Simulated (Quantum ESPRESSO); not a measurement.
# Strain and the band edges of MgS

Wanted: volume and shear deformation potentials of MgS, with elastic constants from the same runs. The cell was relaxed beforehand at this level; its volume lies 3.6 % under that of the starting entry.

Method: DFT LDA, scalar-relativistic, plane waves, GBRV ultrasoft pseudopotentials, in Quantum ESPRESSO 7.5.

## Step 1: Set-up

It takes space group P6_3mc (No. 186, hexagonal). The conventional cell has a = 3.984 Å, b = 3.984 Å, c = 6.356 Å, α = 90.00°, β = 90.00°, γ = 120.00°. Nearest to Mg lie 4 S at 2.42 to 2.43 Å. S has 4 Mg at 2.42 to 2.43 Å nearest. Farther neighbours and most contacts between anions are not listed.

As a file:

```cif
data_structure
_symmetry_space_group_name_H-M 'P 1'
_symmetry_Int_Tables_number 1
_cell_length_a 3.9841
_cell_length_b 3.9841
_cell_length_c 6.3563
_cell_angle_alpha 90.000
_cell_angle_beta 90.000
_cell_angle_gamma 120.000
_cell_volume 87.37
loop_
_atom_site_label
_atom_site_type_symbol
_atom_site_fract_x
_atom_site_fract_y
_atom_site_fract_z
_atom_site_occupancy
Mg1 Mg 0.66667 0.33333 0.49654 1
Mg2 Mg 0.33333 0.66667 0.99654 1
S3 S 0.33333 0.66667 0.37846 1
S4 S 0.66667 0.33333 0.87846 1
```

## Step 2: Ground state

The self-consistent density of the unstrained cell, on which its band runs build.

The input, scf.in:

```
 &control
    calculation='scf',
    prefix='x',
    outdir='./tmp',
    pseudo_dir='./pseudo',
    tprnfor=.true.,
    tstress=.true.,
 /
 &system
    ibrav=0,
    nat=4,
    ntyp=2,
    ecutwfc=45.0,
    ecutrho=270.0,
    occupations='fixed',
    nbnd=18,
 /
 &electrons
    conv_thr=1.0d-12,
    mixing_beta=0.7,
    electron_maxstep=100,
 /
ATOMIC_SPECIES
 Mg     24.3050  Mg.upf
 S      32.0600  S.upf
CELL_PARAMETERS angstrom
     3.984064570    0.000000000    0.000000000
    -1.992032285    3.450301127    0.000000000
     0.000000000    0.000000000    6.356290860
ATOMIC_POSITIONS crystal
 Mg     0.666666667   0.333333333   0.496539184
 Mg     0.333333333   0.666666667   0.996539184
 S      0.333333333   0.666666667   0.378459815
 S      0.666666667   0.333333333   0.878459816
K_POINTS automatic
 6 6 4 0 0 0
```

Command:

```bash
$ OMP_NUM_THREADS=1 mpirun -n 4 pw.x -nk 4 -in scf.in > scf.out
```

The log of the run:

```text
Program PWSCF v.7.5

     This program is part of the open-source Quantum ESPRESSO suite
     for quantum simulation of materials; please cite
         "P. Giannozzi et al., J. Phys.:Condens. Matter 21 395502 (2009);
         "P. Giannozzi et al., J. Phys.:Condens. Matter 29 465901 (2017);
         "P. Giannozzi et al., J. Chem. Phys. 152 154105 (2020);
     in publications or presentations arising from this work. More details at

     Message from routine setup:
[...]
Total force =     0.000006     Total SCF correction =     0.000000

     Computing stress (Cartesian axis) and pressure

          total   stress  (Ry/bohr**3)                   (kbar)     P=        0.05
   0.00000040   0.00000000   0.00000000            0.06        0.00        0.00
   0.00000000   0.00000040   0.00000000            0.00        0.06        0.00
   0.00000000   0.00000000   0.00000025            0.00        0.00        0.04

     Writing all to output data dir ./tmp/x.save/ :
     XML data file, charge density, pseudopotentials, collected wavefunctions

   JOB DONE.
[key lines of the parts left out:]
!    total energy              =    -298.72886596 Ry
convergence has been achieved in  13 iterations
```

The job ended after 13 s (4 MPI ranks of Arm Neoverse V1, shared host; peak memory 0.14 GiB; 53 s of CPU time).

Numbers from this step:

- free energy: -4064.4133 eV
- energy per atom: -1016.1033 eV
- volume per atom: 21.84 Å³
- pressure: 0.005333 GPa
- gap on the ground-state mesh: 3.349 eV

At this level the gap is 3.35 eV on the k-mesh of the self-consistent run, which can miss the band edges.

## Step 3: Effective masses

The curvature is taken from levels at small steps around each extremum, in 13 directions and at two step lengths.

The input, bands.in:

```
 &control
  verbosity = 'high'
    calculation='bands',
    prefix='x',
    outdir='./tmp',
    pseudo_dir='./pseudo',
 /
 &system
  nbnd = 26
    ibrav=0,
    nat=4,
    ntyp=2,
    ecutwfc=45.0,
    ecutrho=270.0,
    occupations='fixed',
 /
 &electrons
  diago_full_acc = .true.
  diago_thr_init = 1.0d-9
    conv_thr=1.0d-12,
    mixing_beta=0.7,
    electron_maxstep=100,
 /
ATOMIC_SPECIES
 Mg     24.3050  Mg.upf
 S      32.0600  S.upf
CELL_PARAMETERS angstrom
     3.984064570    0.000000000    0.000000000
    -1.992032285    3.450301127    0.000000000
     0.000000000    0.000000000    6.356290860
ATOMIC_POSITIONS crystal
 Mg     0.666666667   0.333333333   0.496539184
 Mg     0.333333333   0.666666667   0.996539184
 S      0.333333333   0.666666667   0.378459815
 S      0.666666667   0.333333333   0.878459816
K_POINTS crystal
 159
   0.000000000  0.000000000  0.000000000 1
   0.005072669 -0.002536334  0.000000000 1
   0.000000000  0.004393060  0.000000000 1
   0.000000000  0.000000000  0.008093081 1
   0.003586918  0.001312903  0.000000000 1
   0.003586918 -0.004899822  0.000000000 1
   0.003586918 -0.001793459  0.005722672 1
   0.003586918 -0.001793459 -0.005722672 1
      [... 151 more points cut here ...]
```

Command:

```bash
$ OMP_NUM_THREADS=1 mpirun -n 4 pw.x -nk 4 -in bands.in > bands.out
```

The log of the run:

```text
[banner, memory and clock lines left out]
Program PWSCF v.7.5

     Atomic positions and unit cell read from directory:
     ./tmp/x.save/

     Message from routine setup:
     using ibrav=0 with symmetry is DISCOURAGED, use correct ibrav instead

     G-vector sticks info

     bravais-lattice index     =            0
     lattice parameter (alat)  =       7.5288  a.u.
     unit-cell volume          =     589.6356 (a.u.)^3
     number of atoms/cell      =            4
     number of atomic types    =            2
     number of electrons       =        32.00
[...]
k = 0.0051 0.0000 0.0000 (  2953 PWs)   bands (ev):

[...]
12.4060  12.4069

          k = 0.0000 0.0051 0.0000 (  2949 PWs)   bands (ev):

[...]
12.4060  12.4069

          k = 0.0000 0.0000 0.0051 (  2953 PWs)   bands (ev):

[...]
12.4083  12.4083

     [... levels at further points cut ...]
          k = 0.0110-0.0110-0.0110 (  2953 PWs)   bands (ev):

[...]
-8.2771  -7.4654  -0.1909   2.6403   2.6452   3.0794   3.0870   3.2272
     6.5947   7.8048  10.5832  10.5955  11.3470  11.6410  11.6533  12.3181
    12.3974  12.4053

     XML data file, pseudopotentials, collected wavefunctions
```

Wall time 55 s (4 MPI ranks); peak memory 0.09 GiB; 3.6 min of CPU time.

Numbers from this step:

- gap: 3.349 eV
- least direct gap at the extrema: 3.349 eV

Principal masses from central differences at 0.008 and 0.03 1/Å; none where several bands meet, where no mass tensor could be fitted or where the gap at the point is too small for a parabola; 0.04 and 0.08 1/Å away from Γ, extrapolated to zero step, since the plane-wave count jumps with k. Band extrema:

| band | point | k1 | k2 | k3 | valleys in the zone | degeneracy | E - E_VBM (eV) | direct gap there (eV) | m1 (m_e) | m2 (m_e) | m3 (m_e) | DOS mass of one valley (m_e) | conductivity mass (m_e) | non-parabolicity (1/eV) |
| --- | --- | --- | --- | --- | --- | --- | --- | --- | --- | --- | --- | --- | --- | --- |
| conduction | Γ | 0 | 0 | 0 | 1 | 1 | 3.349 | 3.349 | 0.244 | 0.253 | 0.253 | 0.25 | 0.25 | - |
| conduction | (0,-0.5,0.34) | 0 | 0.5 | 0.3412 | 6 | 1 | 4.222 | 4.905 | 0.353 | 0.39 | 0.971 | 0.511 | 0.467 | - |
| valence | Γ | 0 | 0 | 0 | 1 | 1 | 0 | 3.349 | 0.24 | 3.46 | 3.46 | 1.42 | 0.632 | - |

The refined gap is 3.349 eV, within a few meV of the value on the ground-state mesh.

## Step 4: Ground state of the strained cell: uniform, +1 %

Uniform scaling of the cell gives the volume potentials and the stiffness against it.

The cell differs from the one that the last finished run ended in (a 3.984 → 4.024 Å, b 3.984 → 4.024 Å, c 6.356 → 6.420 Å).

The input, relax.in:

```
 &control
    calculation='relax',
    prefix='x',
    outdir='./tmp',
    pseudo_dir='./pseudo',
    tprnfor=.true.,
    tstress=.true.,
    forc_conv_thr=1.5d-04,
    etot_conv_thr=1.0d-06,
    nstep=40,
 /
 &system
    ibrav=0,
    nat=4,
    ntyp=2,
    ecutwfc=45.0,
    ecutrho=270.0,
    occupations='fixed',
    nbnd=18,
 /
 &electrons
    conv_thr=1.0d-10,
    mixing_beta=0.7,
    electron_maxstep=100,
 /
 &ions
 /
ATOMIC_SPECIES
 Mg     24.3050  Mg.upf
 S      32.0600  S.upf
CELL_PARAMETERS angstrom
     4.023905215    0.000000000    0.000000000
    -2.011952608    3.484804139    0.000000000
     0.000000000    0.000000000    6.419853769
ATOMIC_POSITIONS crystal
 Mg     0.666666667   0.333333333   0.496539184
 Mg     0.333333333   0.666666667   0.996539184
 S      0.333333333   0.666666667   0.378459815
 S      0.666666667   0.333333333   0.878459816
K_POINTS automatic
 6 6 4 0 0 0
```

Command:

```bash
$ OMP_NUM_THREADS=1 mpirun -n 4 pw.x -nk 4 -in relax.in > relax.out
```

The log of the run:

```text
[banner, memory and clock lines left out]
Program PWSCF v.7.5

     Message from routine setup:
     using ibrav=0 with symmetry is DISCOURAGED, use correct ibrav instead

     G-vector sticks info

     bravais-lattice index     =            0
     lattice parameter (alat)  =       7.6041  a.u.
     unit-cell volume          =     607.5022 (a.u.)^3
     number of atoms/cell      =            4
     number of atomic types    =            2
     number of electrons       =        32.00
[...]
bfgs converged in   4 scf cycles and   3 bfgs steps
     (criteria: energy <  1.0E-06 Ry, force <  1.5E-04 Ry/Bohr)

     End of BFGS Geometry Optimization

     Final energy             =    -298.7278578553 Ry

     File ./tmp/x.bfgs deleted, as requested
Begin final coordinates

ATOMIC_POSITIONS (crystal)
[...]
S                0.3333333330        0.6666666670        0.3783753987
S                0.6666666670        0.3333333330        0.8783753997
End final coordinates

     XML data file, charge density, pseudopotentials, collected wavefunctions
[key lines of the parts left out:]
!    total energy              =    -298.72785786 Ry
convergence has been achieved in   5 iterations
```

Elapsed: 30 s, on 4 MPI ranks; peak memory 0.2 GiB; 2 min of CPU time.

Hardly anything moved in the relaxation; the energy changed by under 0.2 meV an atom.

## Step 5: Strained cell: uniform, +1 %

The levels at the band extrema in this cell.

The input, bands.in:

```
 &control
  verbosity = 'high'
    calculation='bands',
    prefix='x',
    outdir='./tmp',
    pseudo_dir='./pseudo',
 /
 &system
  nbnd = 23
    ibrav=0,
    nat=4,
    ntyp=2,
    ecutwfc=45.0,
    ecutrho=270.0,
    occupations='fixed',
 /
 &electrons
  diago_full_acc = .true.
  diago_thr_init = 1.0d-9
    conv_thr=1.0d-10,
    mixing_beta=0.7,
    electron_maxstep=100,
 /
 ATOMIC_SPECIES
 Mg     24.3050  Mg.upf
 S      32.0600  S.upf
CELL_PARAMETERS angstrom
     4.023905215    0.000000000    0.000000000
    -2.011952608    3.484804139    0.000000000
     0.000000000    0.000000000    6.419853769
ATOMIC_POSITIONS crystal
 Mg     0.666666667   0.333333333   0.496623600
 Mg     0.333333333   0.666666667   0.996623600
 S      0.333333333   0.666666667   0.378375399
 S      0.666666667   0.333333333   0.878375400
K_POINTS crystal
 2
   0.000000000  0.000000000  0.000000000 1
   0.000000000  0.000000000  0.000000000 1
```

Command:

```bash
$ OMP_NUM_THREADS=1 mpirun -n 4 pw.x -nk 4 -in bands.in > bands.out
```

The log of the run:

```text
[banner, memory and clock lines left out]
Program PWSCF v.7.5

     Atomic positions and unit cell read from directory:
     ./tmp/x.save/

     Message from routine setup:
     using ibrav=0 with symmetry is DISCOURAGED, use correct ibrav instead

     Message from routine divide_et_impera:
     suboptimal parallelization: some nodes have no k-points

     G-vector sticks info

     bravais-lattice index     =            0
     lattice parameter (alat)  =       7.6041  a.u.
     unit-cell volume          =     607.5022 (a.u.)^3
     number of atoms/cell      =            4
[...]
ethr =  1.00E-09,  avg # of iterations = 54.0

     End of band structure calculation

          k = 0.0000 0.0000 0.0000 (  3091 PWs)   bands (ev):

   -70.1894 -70.1893 -37.6305 -37.6275 -37.6259 -37.6259 -37.6254 -37.6254
    -8.4258  -7.6629  -0.3405   2.4108   2.4108   2.8388   2.8388   2.9764
     6.1779   7.4460  10.2831  10.2831  11.0218  11.3214  11.3214

          k = 0.0000 0.0000 0.0000 (  3091 PWs)   bands (ev):

   -70.1894 -70.1893 -37.6305 -37.6275 -37.6259 -37.6259 -37.6254 -37.6254
    -8.4258  -7.6629  -0.3405   2.4108   2.4108   2.8388   2.8388   2.9764
     6.1779   7.4460  10.2831  10.2831  11.0218  11.3214  11.3214

     XML data file, pseudopotentials, collected wavefunctions
```

The job ended after 2.3 s (4 MPI ranks; peak memory 0.2 GiB).

From the highest filled level of the list; bands 1 to 16 are filled. Levels at the listed points:

| k1 | k2 | k3 | band 14 (eV) | band 15 (eV) | band 16 (eV) | band 17 (eV) | band 18 (eV) | band 19 (eV) |
| --- | --- | --- | --- | --- | --- | --- | --- | --- |
| 0 | 0 | 0 | -0.1375 | -0.1375 | 0 | 3.201 | 4.47 | 7.307 |
| 0 | 0 | 0 | -0.1375 | -0.1375 | 0 | 3.201 | 4.47 | 7.307 |

## Step 6: Ground state of the strained cell: uniform, -1 %

The opposite sign, so that central differences cancel the even orders.

The cell differs from the one that the last finished run ended in (a 4.024 → 3.944 Å, b 4.024 → 3.944 Å, c 6.420 → 6.293 Å).

relax.in, as its differences from that of step 4:

```diff
@@ -31,5 +31,5 @@
 CELL_PARAMETERS angstrom
-     4.023905215    0.000000000    0.000000000
-    -2.011952608    3.484804139    0.000000000
-     0.000000000    0.000000000    6.419853769
+     3.944223924    0.000000000    0.000000000
+    -1.972111962    3.415798116    0.000000000
+     0.000000000    0.000000000    6.292727951
 ATOMIC_POSITIONS crystal
```

Command:

```bash
$ OMP_NUM_THREADS=1 mpirun -n 4 pw.x -nk 4 -in relax.in > relax.out
```

The log of the run:

```text
[banner, memory and clock lines left out]
Program PWSCF v.7.5

     Message from routine setup:
     using ibrav=0 with symmetry is DISCOURAGED, use correct ibrav instead

     G-vector sticks info

     bravais-lattice index     =            0
     lattice parameter (alat)  =       7.4535  a.u.
     unit-cell volume          =     572.1229 (a.u.)^3
     number of atoms/cell      =            4
     number of atomic types    =            2
     number of electrons       =        32.00
[...]
bfgs converged in   3 scf cycles and   2 bfgs steps
     (criteria: energy <  1.0E-06 Ry, force <  1.5E-04 Ry/Bohr)

     End of BFGS Geometry Optimization

     Final energy             =    -298.7276395552 Ry

     File ./tmp/x.bfgs deleted, as requested
Begin final coordinates

ATOMIC_POSITIONS (crystal)
[...]
S                0.3333333330        0.6666666670        0.3785113451
S                0.6666666670        0.3333333330        0.8785113461
End final coordinates

     XML data file, charge density, pseudopotentials, collected wavefunctions
[key lines of the parts left out:]
!    total energy              =    -298.72763956 Ry
convergence has been achieved in   5 iterations
```

Run time: 18 s. Hardware: 4 MPI ranks; peak memory 0.2 GiB; 70 s of CPU time.

Hardly anything moved in the relaxation; the energy changed by under 0.2 meV an atom.

## Step 7: Strained cell: uniform, -1 %

The input, bands.in:

```
 &control
  verbosity = 'high'
    calculation='bands',
    prefix='x',
    outdir='./tmp',
    pseudo_dir='./pseudo',
 /
 &system
  nbnd = 23
    ibrav=0,
    nat=4,
    ntyp=2,
    ecutwfc=45.0,
    ecutrho=270.0,
    occupations='fixed',
 /
 &electrons
  diago_full_acc = .true.
  diago_thr_init = 1.0d-9
    conv_thr=1.0d-10,
    mixing_beta=0.7,
    electron_maxstep=100,
 /
 ATOMIC_SPECIES
 Mg     24.3050  Mg.upf
 S      32.0600  S.upf
CELL_PARAMETERS angstrom
     3.944223924    0.000000000    0.000000000
    -1.972111962    3.415798116    0.000000000
     0.000000000    0.000000000    6.292727951
ATOMIC_POSITIONS crystal
 Mg     0.666666667   0.333333333   0.496487654
 Mg     0.333333333   0.666666667   0.996487654
 S      0.333333333   0.666666667   0.378511345
 S      0.666666667   0.333333333   0.878511346
K_POINTS crystal
 2
   0.000000000  0.000000000  0.000000000 1
   0.000000000  0.000000000  0.000000000 1
```

Command:

```bash
$ OMP_NUM_THREADS=1 mpirun -n 4 pw.x -nk 4 -in bands.in > bands.out
```

The log of the run:

```text
[banner, memory and clock lines left out]
Program PWSCF v.7.5

     Atomic positions and unit cell read from directory:
     ./tmp/x.save/

     Message from routine setup:
     using ibrav=0 with symmetry is DISCOURAGED, use correct ibrav instead

     Message from routine divide_et_impera:
     suboptimal parallelization: some nodes have no k-points

     G-vector sticks info

     bravais-lattice index     =            0
     lattice parameter (alat)  =       7.4535  a.u.
     unit-cell volume          =     572.1229 (a.u.)^3
     number of atoms/cell      =            4
[...]
ethr =  1.00E-09,  avg # of iterations = 52.0

     End of band structure calculation

          k = 0.0000 0.0000 0.0000 (  2863 PWs)   bands (ev):

   -69.5106 -69.5104 -36.9567 -36.9527 -36.9516 -36.9516 -36.9509 -36.9509
    -8.1263  -7.2592  -0.0422   2.8934   2.8934   3.3478   3.3478   3.4992
     7.0005   8.1586  10.9103  10.9103  11.6791  11.9924  11.9924

          k = 0.0000 0.0000 0.0000 (  2863 PWs)   bands (ev):

   -69.5106 -69.5104 -36.9567 -36.9527 -36.9516 -36.9516 -36.9509 -36.9509
    -8.1263  -7.2592  -0.0422   2.8934   2.8934   3.3478   3.3478   3.4992
     7.0005   8.1586  10.9103  10.9103  11.6791  11.9924  11.9924

     XML data file, pseudopotentials, collected wavefunctions
```

It took 1.9 s on 4 MPI ranks; peak memory 0.2 GiB; 7.4 s of CPU time.

From the highest filled level of the list; bands 1 to 16 are filled. Levels at the listed points:

| k1 | k2 | k3 | band 14 (eV) | band 15 (eV) | band 16 (eV) | band 17 (eV) | band 18 (eV) | band 19 (eV) |
| --- | --- | --- | --- | --- | --- | --- | --- | --- |
| 0 | 0 | 0 | -0.1514 | -0.1514 | 0 | 3.501 | 4.66 | 7.411 |
| 0 | 0 | 0 | -0.1514 | -0.1514 | 0 | 3.501 | 4.66 | 7.411 |

## Step 8: Ground state of the strained cell: along x, +1 %

A stretch along x gives the potentials and stresses for that axis.

The cell differs from the one that the last finished run ended in (a 3.944 → 4.024 Å, b 3.944 → 3.994 Å, c 6.293 → 6.356 Å, γ 120.0 → 120.2°).

relax.in, as its differences from that of step 6:

```diff
@@ -31,5 +31,5 @@
 CELL_PARAMETERS angstrom
-     3.944223924    0.000000000    0.000000000
-    -1.972111962    3.415798116    0.000000000
-     0.000000000    0.000000000    6.292727951
+     4.023905215    0.000000000    0.000000000
+    -2.011952608    3.450301127    0.000000000
+     0.000000000    0.000000000    6.356290860
 ATOMIC_POSITIONS crystal
```

Command:

```bash
$ OMP_NUM_THREADS=1 mpirun -n 4 pw.x -nk 4 -in relax.in > relax.out
```

The log of the run:

```text
[banner, memory and clock lines left out]
Program PWSCF v.7.5

     Message from routine setup:
     using ibrav=0 with symmetry is DISCOURAGED, use correct ibrav instead

     G-vector sticks info

     bravais-lattice index     =            0
     lattice parameter (alat)  =       7.6041  a.u.
     unit-cell volume          =     595.5320 (a.u.)^3
     number of atoms/cell      =            4
     number of atomic types    =            2
     number of electrons       =        32.00
[...]
bfgs converged in   8 scf cycles and   7 bfgs steps
     (criteria: energy <  1.0E-06 Ry, force <  1.5E-04 Ry/Bohr)

     End of BFGS Geometry Optimization

     Final energy             =    -298.7287125577 Ry

     File ./tmp/x.bfgs deleted, as requested
Begin final coordinates

ATOMIC_POSITIONS (crystal)
[...]
S                0.3324665765        0.6649331539        0.3790069395
S                0.6675334235        0.3350668461        0.8790069405
End final coordinates

     XML data file, charge density, pseudopotentials, collected wavefunctions
[key lines of the parts left out:]
!    total energy              =    -298.72871256 Ry
convergence has been achieved in   5 iterations
```

The job ended after 90 s (4 MPI ranks; peak memory 0.2 GiB; 6 min of CPU time).

The steps of the relaxation:

| step | energy less that of the first step (eV) | largest force (eV/Å) |
| --- | --- | --- |
| 1 | 0.0000 | 0.0734 |
| 2 | -0.0004 | 0.0568 |
| 3 | -0.0006 | 0.0388 |
| 4 | -0.0009 | 0.0123 |
| 5 | -0.0009 | 0.0043 |
| 6 | -0.0009 | 0.0042 |
| 7 | -0.0009 | 0.0040 |
| 8 | -0.0009 | 0.0037 |

The relaxation ends 0.2 meV an atom lower, with a largest force of 0.0037 eV/Å.

[end of part 1 of 2]

[Launcher and loader lines and one remark on files are left out of these logs.]

[Logs are printed without paths, hosts, clocks, repeated set-up lines and the standing remarks that a program may print on its own settings, such as how far it seeks lower states.]

[Hosts, paths, dates, database ids (printed as entryN), source tags and the programs' standing remarks are cut or masked in the printed files.]
